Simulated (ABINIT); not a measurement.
# CaF2 (Fluorite): G0W0 in ABINIT against the k mesh, part 2 of 2

Aim: move the k mesh of a G0W0 run on CaF2 (Fluorite) over a wide range.

ABINIT 10.8.3; PBE and many-body steps on it, plane waves. Known limits of the many-body steps: not at the basis limit; coarse k mesh.

So far. Step 5 (Empty states on the mesh, 8×8×8 mesh, 86 bands): On this mesh the gap is 7.332 eV. Step 6 (Screening, 2×2×2 mesh, 78 bands, screening to 163.3 eV): Local fields lower ε∞ by 7 %. On a Γ-centred mesh this coarse the value itself is usually too large, while a short band sum pulls it down.

## (8) Screening, 4×4×4 mesh, 78 bands, screening to 163.3 eV

This step: RPA screening on PBE, plane waves, norm-conserving pseudopotentials.

run.abi

```
acell 3*1.0 Angstrom
rprim 
  0.000000000000 2.731000000000 2.731000000000
  2.731000000000 0.000000000000 2.731000000000
  2.731000000000 2.731000000000 -0.000000000000
ntypat 2
znucl 20 9
natom 3
typat 1 2 2
xred 
  0.000000000000 0.000000000000 0.000000000000
  0.250000000000 0.250000000000 0.250000000000
  0.750000000000 0.750000000000 0.750000000000
pp_dirpath "pseudos"
pseudos "Ca.upf, F.upf"
ecut 36
ngkpt 4 4 4
nshiftk 1
shiftk 0 0 0
kptopt 1
chksymbreak 0
istwfk *1
occopt 1
irdwfk 1
optdriver 3
nband 78
ecuteps 6
inclvkb 2
awtr 1
symchi 1
indata_prefix "in"
outdata_prefix "out"
tmpdata_prefix "tmp"
```

On the command line:

```console
$ OMP_NUM_THREADS=1 mpirun -n 8 abinit run.abi > log
```

What it wrote:

```text
.Version 10.8.3 of ABINIT. v10.8.2 released Aug 2026.

 Symmetries : space group Fm -3 m (#225); Bravais cF (face-center cubic)
[... echo of the input left out ...]
== DATASET  1 ==================================================================
-   mpi_nproc: 8, omp_nthreads: 1 (-1 if OMP is not activated)

--- !DatasetInfo
iteration_state: {dtset: 1, }
dimensions: {natom: 3, nkpt: 8, mband: 78, nsppol: 1, nspinor: 1, nspden: 1, mpw: 2874, }
cutoff_energies: {ecut:  36.0, pawecutdg:  -1.0, }
electrons: {nelect:   2.40000000E+01, charge:   0.00000000E+00, occopt:   1.00000000E+00, tsmear:   1.00000000E-02, }

 SCREENING: Calculation of the susceptibility and dielectric matrices

 Based on a program developped by R.W. Godby, V. Olevano, G. Onida, and L. Reining.
 Incorporated in ABINIT by V. Olevano, G.-M. Rignanese, and M. Torrent.
.Using double precision arithmetic ; gwpc =  8

[... cell and pseudopotentials left out ...]
--------------------------------------------------------------------------------

 ==== K-mesh for the wavefunctions ====
 Number of points in the irreducible wedge :     8
[... list of points left out ...]
 Together with 48 symmetry operations and time-reversal symmetry
 yields    64 points in the full Brillouin Zone.

 ==== Q-mesh for the screening function ====
 Number of points in the irreducible wedge :     8
[... list of points left out ...]
 Together with 48 symmetry operations and time-reversal symmetry
 yields    64 points in the full Brillouin Zone.

 setmesh: FFT mesh size selected  =    27x   27x   27
          total number of points  =        19683

 vcoul_init : cutoff-mode = AUXILIARY_FUNCTION
 q-points for optical limit:   1
     1)      0.000010    0.000020    0.000030

- screening: taking advantage of time-reversal symmetry
- Maximum band index for partially occupied states nbvw = 12
- Remaining bands to be divided among processors   nbcw = 66
- Number of bands treated by each node ~8

 Number of electrons calculated from density =   24.0000; Expected =   24.0000
 average of density, n =  0.087301
 r_s =    1.3984
 omega_plasma =   28.5013 [eV]

 calculating chi0 at frequencies [eV] :
  1    0.000000E+00    0.000000E+00
  2    0.000000E+00    2.850135E+01

--------------------------------------------------------------------------------
  q-point number  1        q = ( 0.000000, 0.000000, 0.000000) [r.l.u.]
--------------------------------------------------------------------------------
[... chi0 elements left out ...]
 For q-point:  0.000010 0.000020 0.000030
  dielectric constant =   2.1772
  dielectric constant without local fields =   2.3551

  Average fulfillment of the sum rule on Im[epsilon] for q-point    1 :     54.08  [%]
[... wings left out ...]
  q-point number  2        q = ( 0.250000, 0.000000, 0.000000) [r.l.u.]
--------------------------------------------------------------------------------
[... chi0 elements left out ...]
  Average fulfillment of the sum rule on Im[epsilon] for q-point    2 :     66.34  [%]

 [... 6 further q-points ...]
```

The job ended after 8.1 s (8 MPI ranks of Arm Neoverse V2, shared host; peak memory 1.1 GiB).

Numbers from this step:

```
ε∞ with local fields, on this mesh, along the program's q direction : 2.177
the same without local fields                                       : 2.355
plasma frequency                                                    : 28.50 eV
plane waves in the screening matrix                                 : 181
```

## (9) 4×4×4

The self-energy is evaluated for the states that the input lists, and the levels follow from it, in one-shot runs by the linearised quasiparticle equation.

This step: G0W0 on PBE, plane waves, norm-conserving pseudopotentials.

run.abi: that of step 8 with these lines changed.

```diff
@@ -24,8 +24,17 @@
 irdwfk 1
-optdriver 3
+optdriver 4
 nband 78
+gwcalctyp 0
+ecutsigx 36
+symsigma 1
+nkptgw 2
+kptgw 
+  0.5000000000 0.5000000000 0.0000000000
+  0.0000000000 0.0000000000 0.0000000000
+bdgw 
+  10 14
+  10 15
 ecuteps 6
-inclvkb 2
-awtr 1
-symchi 1
+irdscr 1
+ppmodel 1
 indata_prefix "in"
```

What it wrote:

```text
.Version 10.8.3 of ABINIT. v10.8.2 released Aug 2026.

 Symmetries : space group Fm -3 m (#225); Bravais cF (face-center cubic)
[... echo of the input left out ...]
== DATASET  1 ==================================================================
-   mpi_nproc: 8, omp_nthreads: 1 (-1 if OMP is not activated)

--- !DatasetInfo
iteration_state: {dtset: 1, }
dimensions: {natom: 3, nkpt: 8, mband: 78, nsppol: 1, nspinor: 1, nspden: 1, mpw: 2874, }
cutoff_energies: {ecut:  36.0, pawecutdg:  -1.0, }
electrons: {nelect:   2.40000000E+01, charge:   0.00000000E+00, occopt:   1.00000000E+00, tsmear:   1.00000000E-02, }

 SIGMA: Calculation of the GW corrections

 Based on a program developped by R.W. Godby, V. Olevano, G. Onida, and L. Reining.
 Incorporated in ABINIT by V. Olevano, G.-M. Rignanese, and M. Torrent.
.Using double precision arithmetic ; gwpc =  8

[... cell and pseudopotentials left out ...]
--------------------------------------------------------------------------------

 ==== K-mesh for the wavefunctions ====
 Number of points in the irreducible wedge :     8
[... list of points left out ...]
 Together with 48 symmetry operations and time-reversal symmetry
 yields    64 points in the full Brillouin Zone.

 ==== Q-mesh for screening function ====
 Number of points in the irreducible wedge :     8
[... list of points left out ...]
 Together with 48 symmetry operations and time-reversal symmetry
 yields    64 points in the full Brillouin Zone.

 vcoul_init : cutoff-mode = AUXILIARY_FUNCTION
 q-points for optical limit:   1
     1)      0.000010    0.000020    0.000030
 setmesh: FFT mesh size selected  =    40x   40x   40
          total number of points  =        64000

 Number of electrons calculated from density =   24.0000; Expected =   24.0000
[...]
number of omega for Sigma on real axis              0
 max omega for Sigma on real axis  [eV]           0.00
 zcut for avoiding poles [eV]                     0.10

 EPSILON^-1 parameters (SCR file):
 dimension of the eps^-1 matrix on file            181
 dimension of the eps^-1 matrix used               181
 number of plane-waves for wavefunctions          2741
 number of bands                                    78
 number of q-points in IBZ                           8
 number of frequencies                               2
 number of real frequencies                          1
 number of imag frequencies                          1

 matrix elements of self-energy operator (all in [eV])

 Perturbative Calculation

--- !SelfEnergy_ee
iteration_state: {dtset: 1, }
kpoint     : [   0.500,    0.500,    0.000, ]
spin       : 1
KS_gap     :    8.145
QP_gap     :   12.531
Delta_QP_KS:    4.386
data: !SigmaeeData |
     Band     E0 <VxcDFT>   SigX SigC(E0)      Z dSigC/dE  Sig(E)    E-E0       E
       10   0.851 -22.573 -30.056   5.109   0.818  -0.223 -24.514  -1.942  -1.090
       11   0.851 -22.573 -30.056   5.109   0.818  -0.223 -24.514  -1.942  -1.090
       12   1.210 -23.182 -30.691   5.199   0.817  -0.224 -25.070  -1.888  -0.678
[...]
--- !SelfEnergy_ee
iteration_state: {dtset: 1, }
kpoint     : [   0.000,    0.000,    0.000, ]
spin       : 1
KS_gap     :    7.585
QP_gap     :   10.555
Delta_QP_KS:    2.970
data: !SigmaeeData |
     Band     E0 <VxcDFT>   SigX SigC(E0)      Z dSigC/dE  Sig(E)    E-E0       E
[...]
14  10.399 -14.763  -7.258  -3.676   0.876  -0.141 -11.408   3.355  13.755
       15  10.399 -14.763  -7.258  -3.676   0.876  -0.141 -11.408   3.355  13.755

== END DATASET(S) ==============================================================
================================================================================

 -outvars: echo values of variables after computation  --------
           etotal      0.0000000000E+00
            nband          78
             nkpt           8
          spgroup         225
 [... the other variables as echoed above ...]

 Calculation completed.
```

Elapsed: 3.7 s, on 8 MPI ranks; peak memory 1.1 GiB; 29 s of CPU time.

Numbers from this step:

* G0W0 gap on the points computed: 10.23 eV
* starting gap on the mesh: 7.332 eV
* k of the valence top: 0.5, 0.5, 0
* k of the conduction bottom: 0, 0, 0
* Z at the valence top: 0.817
* Z at the conduction bottom: 0.891
* least direct G0W0 gap on the computed points: 10.55 eV

The gap on the mesh goes from 7.33 eV to 10.23 eV, a correction of +2.90 eV.

## (10) Screening, 6×6×6 mesh, 78 bands, screening to 163.3 eV

This step: RPA screening on PBE, plane waves, norm-conserving pseudopotentials.

run.abi: that of step 9 with these lines changed.

```diff
@@ -16,3 +16,3 @@
 ecut 36
-ngkpt 4 4 4
+ngkpt 6 6 6
 nshiftk 1
@@ -24,17 +24,8 @@
 irdwfk 1
-optdriver 4
+optdriver 3
 nband 78
-gwcalctyp 0
-ecutsigx 36
-symsigma 1
-nkptgw 2
-kptgw 
-  0.5000000000 0.5000000000 0.0000000000
-  0.0000000000 0.0000000000 0.0000000000
-bdgw 
-  10 14
-  10 15
 ecuteps 6
-irdscr 1
-ppmodel 1
+inclvkb 2
+awtr 1
+symchi 1
 indata_prefix "in"
```

What it wrote:

```text
.Version 10.8.3 of ABINIT. v10.8.2 released Aug 2026.

 Symmetries : space group Fm -3 m (#225); Bravais cF (face-center cubic)
[... echo of the input left out ...]
== DATASET  1 ==================================================================
-   mpi_nproc: 8, omp_nthreads: 1 (-1 if OMP is not activated)

--- !DatasetInfo
iteration_state: {dtset: 1, }
dimensions: {natom: 3, nkpt: 16, mband: 78, nsppol: 1, nspinor: 1, nspden: 1, mpw: 2874, }
cutoff_energies: {ecut:  36.0, pawecutdg:  -1.0, }
[...]
--------------------------------------------------------------------------------
[... chi0 elements left out ...]
 For q-point:  0.000010 0.000020 0.000030
  dielectric constant =   2.1780
  dielectric constant without local fields =   2.3561

  Average fulfillment of the sum rule on Im[epsilon] for q-point    1 :     54.21  [%]
[... wings left out ...]
  q-point number  2        q = ( 0.166667, 0.000000, 0.000000) [r.l.u.]
--------------------------------------------------------------------------------
[... chi0 elements left out ...]
  Average fulfillment of the sum rule on Im[epsilon] for q-point    2 :     69.98  [%]

 [... 14 further q-points ...]
```

Elapsed: 45 s, on 8 MPI ranks; peak memory 1.7 GiB; 6 min of CPU time.

This step gave:

* ε∞ with local fields, on this mesh, along the program's q direction: 2.178
* the same without local fields: 2.356
* plasma frequency: 28.50 eV
* plane waves in the screening matrix: 181

## (11) 6×6×6

This step: G0W0 on PBE, plane waves, norm-conserving pseudopotentials.

run.abi: that of step 10 with these lines changed.

```diff
@@ -24,8 +24,17 @@
 irdwfk 1
-optdriver 3
+optdriver 4
 nband 78
+gwcalctyp 0
+ecutsigx 36
+symsigma 1
+nkptgw 2
+kptgw 
+  0.5000000000 0.5000000000 0.0000000000
+  0.0000000000 0.0000000000 0.0000000000
+bdgw 
+  10 14
+  10 15
 ecuteps 6
-inclvkb 2
-awtr 1
-symchi 1
+irdscr 1
+ppmodel 1
 indata_prefix "in"
```

What it wrote:

```text
.Version 10.8.3 of ABINIT. v10.8.2 released Aug 2026.

 Symmetries : space group Fm -3 m (#225); Bravais cF (face-center cubic)
[... echo of the input left out ...]
== DATASET  1 ==================================================================
-   mpi_nproc: 8, omp_nthreads: 1 (-1 if OMP is not activated)

--- !DatasetInfo
iteration_state: {dtset: 1, }
dimensions: {natom: 3, nkpt: 16, mband: 78, nsppol: 1, nspinor: 1, nspden: 1, mpw: 2874, }
cutoff_energies: {ecut:  36.0, pawecutdg:  -1.0, }
[...]
Band     E0 <VxcDFT>   SigX SigC(E0)      Z dSigC/dE  Sig(E)    E-E0       E
[...]
14  10.399 -14.763  -7.265  -3.695   0.876  -0.142 -11.433   3.330  13.730
       15  10.399 -14.763  -7.265  -3.695   0.876  -0.142 -11.433   3.330  13.730

== END DATASET(S) ==============================================================
================================================================================

 -outvars: echo values of variables after computation  --------
           etotal      0.0000000000E+00
            nband          78
             nkpt          16
          spgroup         225
 [... the other variables as echoed above ...]

 Calculation completed.
```

Wall time 5.8 s (8 MPI ranks); peak memory 1.3 GiB; 46 s of CPU time.

This step gave:

```yaml
g0w0_gap_on_the_points_computed: 10.25 eV
starting_gap_on_the_mesh: 7.332 eV
k_of_the_valence_top: 0.5, 0.5, 0
k_of_the_conduction_bottom: 0, 0, 0
least_direct_g0w0_gap_on_the_computed_points: 10.57 eV
```

Against the run before, the gap moves by +0.019 eV.

## (12) Screening, 8×8×8 mesh, 78 bands, screening to 163.3 eV

This step: RPA screening on PBE, plane waves, norm-conserving pseudopotentials.

run.abi: that of step 11 with these lines changed.

```diff
@@ -16,3 +16,3 @@
 ecut 36
-ngkpt 6 6 6
+ngkpt 8 8 8
 nshiftk 1
@@ -24,17 +24,8 @@
 irdwfk 1
-optdriver 4
+optdriver 3
 nband 78
-gwcalctyp 0
-ecutsigx 36
-symsigma 1
-nkptgw 2
-kptgw 
-  0.5000000000 0.5000000000 0.0000000000
-  0.0000000000 0.0000000000 0.0000000000
-bdgw 
-  10 14
-  10 15
 ecuteps 6
-irdscr 1
-ppmodel 1
+inclvkb 2
+awtr 1
+symchi 1
 indata_prefix "in"
```

What it wrote:

```text
.Version 10.8.3 of ABINIT. v10.8.2 released Aug 2026.

 Symmetries : space group Fm -3 m (#225); Bravais cF (face-center cubic)
[... echo of the input left out ...]
== DATASET  1 ==================================================================
-   mpi_nproc: 8, omp_nthreads: 1 (-1 if OMP is not activated)

--- !DatasetInfo
iteration_state: {dtset: 1, }
dimensions: {natom: 3, nkpt: 29, mband: 78, nsppol: 1, nspinor: 1, nspden: 1, mpw: 2874, }
cutoff_energies: {ecut:  36.0, pawecutdg:  -1.0, }
[...]
--------------------------------------------------------------------------------
[... chi0 elements left out ...]
 For q-point:  0.000010 0.000020 0.000030
  dielectric constant =   2.1783
  dielectric constant without local fields =   2.3564

  Average fulfillment of the sum rule on Im[epsilon] for q-point    1 :     54.17  [%]
[... wings left out ...]
  q-point number  2        q = ( 0.125000, 0.000000, 0.000000) [r.l.u.]
--------------------------------------------------------------------------------
[... chi0 elements left out ...]
  Average fulfillment of the sum rule on Im[epsilon] for q-point    2 :     71.67  [%]

 [... 27 further q-points ...]
```

It took 3.4 min on 8 MPI ranks; peak memory 2.7 GiB; 27 min of CPU time.

This step gave:

```
ε∞ with local fields, on this mesh, along the program's q direction : 2.178
the same without local fields                                       : 2.356
plasma frequency                                                    : 28.50 eV
plane waves in the screening matrix                                 : 181
```

## (13) 8×8×8

This step: G0W0 on PBE, plane waves, norm-conserving pseudopotentials.

run.abi: that of step 12 with these lines changed.

```diff
@@ -24,8 +24,17 @@
 irdwfk 1
-optdriver 3
+optdriver 4
 nband 78
+gwcalctyp 0
+ecutsigx 36
+symsigma 1
+nkptgw 2
+kptgw 
+  0.5000000000 0.5000000000 0.0000000000
+  0.0000000000 0.0000000000 0.0000000000
+bdgw 
+  10 14
+  10 15
 ecuteps 6
-inclvkb 2
-awtr 1
-symchi 1
+irdscr 1
+ppmodel 1
 indata_prefix "in"
```

What it wrote:

```text
.Version 10.8.3 of ABINIT. v10.8.2 released Aug 2026.

 Symmetries : space group Fm -3 m (#225); Bravais cF (face-center cubic)
[... echo of the input left out ...]
== DATASET  1 ==================================================================
-   mpi_nproc: 8, omp_nthreads: 1 (-1 if OMP is not activated)

--- !DatasetInfo
iteration_state: {dtset: 1, }
dimensions: {natom: 3, nkpt: 29, mband: 78, nsppol: 1, nspinor: 1, nspden: 1, mpw: 2874, }
cutoff_energies: {ecut:  36.0, pawecutdg:  -1.0, }
[...]
Band     E0 <VxcDFT>   SigX SigC(E0)      Z dSigC/dE  Sig(E)    E-E0       E
[...]
14  10.399 -14.763  -7.267  -3.698   0.876  -0.142 -11.436   3.327  13.726
       15  10.399 -14.763  -7.267  -3.698   0.876  -0.142 -11.436   3.327  13.726

== END DATASET(S) ==============================================================
================================================================================

 -outvars: echo values of variables after computation  --------
           etotal      0.0000000000E+00
            nband          78
             nkpt          29
          spgroup         225
 [... the other variables as echoed above ...]

 Calculation completed.
```

The job ended after 9.6 s (8 MPI ranks; peak memory 2.3 GiB; 76 s of CPU time).

This step gave:

```
G0W0 gap on the points computed              : 10.25 eV
starting gap on the mesh                     : 7.332 eV
k of the valence top                         : 0.5, 0.5, 0
k of the conduction bottom                   : 0, 0, 0
least direct G0W0 gap on the computed points : 10.57 eV
```

Against the run before, the gap moves by +0.001 eV.

## (14) Side by side

Times are wall times on 8 MPI ranks of Arm Neoverse V2, shared host, good to a factor of about two. A run's time includes the screening step that it read.

```csv
run,mesh,bands,screening cutoff (eV),DFT gap (eV),gap on the mesh (eV),direct (eV),ε∞ used,time
2×2×2,2×2×2,78,163.3,7.332,9.985,10.320,2.23,5 s
4×4×4,4×4×4,78,163.3,7.332,10.230,10.555,2.18,12 s
6×6×6,6×6×6,78,163.3,7.332,10.249,10.573,2.18,51 s
8×8×8,8×8×8,78,163.3,7.332,10.250,10.574,2.18,3.5 min
```

## (15) Summary of results

```
2×2×2        : 9.985 eV
4×4×4        : 10.230 eV
6×6×6        : 10.249 eV
8×8×8        : 10.250 eV
known limits : not at the basis limit; coarse k mesh
```

What this shows: The setting moved: k mesh. From 2×2×2 to 8×8×8 the gap moves by +0.26 eV, for 42 times the time. It holds to 0.03 eV from 4×4×4 on. Bands and screening cutoff are coupled, so a series along one setting does not show full convergence. Bands and cutoff are finite, so the gap is not at the basis limit. The miss can reach some tenths of an eV and take either sign; the mesh is an error of its own. In the G0W0 runs levels were corrected at 2 k points alone, so a gap called «on the mesh» is the least over those, and an edge elsewhere would be missed. The 2×2×2 mesh is coarse for this cell, which bears on the long-range parts of exchange and screening.

[Paths, hosts, dates, memory and timing lines, banners, echoed tables and standing remarks are left out of the program output.]

[Logs are printed without paths, hosts, clocks, repeated set-up lines and the standing remarks that a program may print on its own settings, such as how far it seeks lower states.]

[Runs of the session that timed out or met a known fault of the program may be left out.]

[Hosts, paths, dates, database ids (printed as entryN), source tags and the programs' standing remarks are cut or masked in the printed files.]

[G0W0 gaps are taken among the corrected bands and points alone; a level outside them can change the order at an edge.]

[Where the unnamed code stands beside ABINIT at settings called matched, ABINIT's density can come from a denser mesh and the files from another edition; pairs whose starting gaps differed by over 0.03 eV were left out, so agreement reads better than it is.]
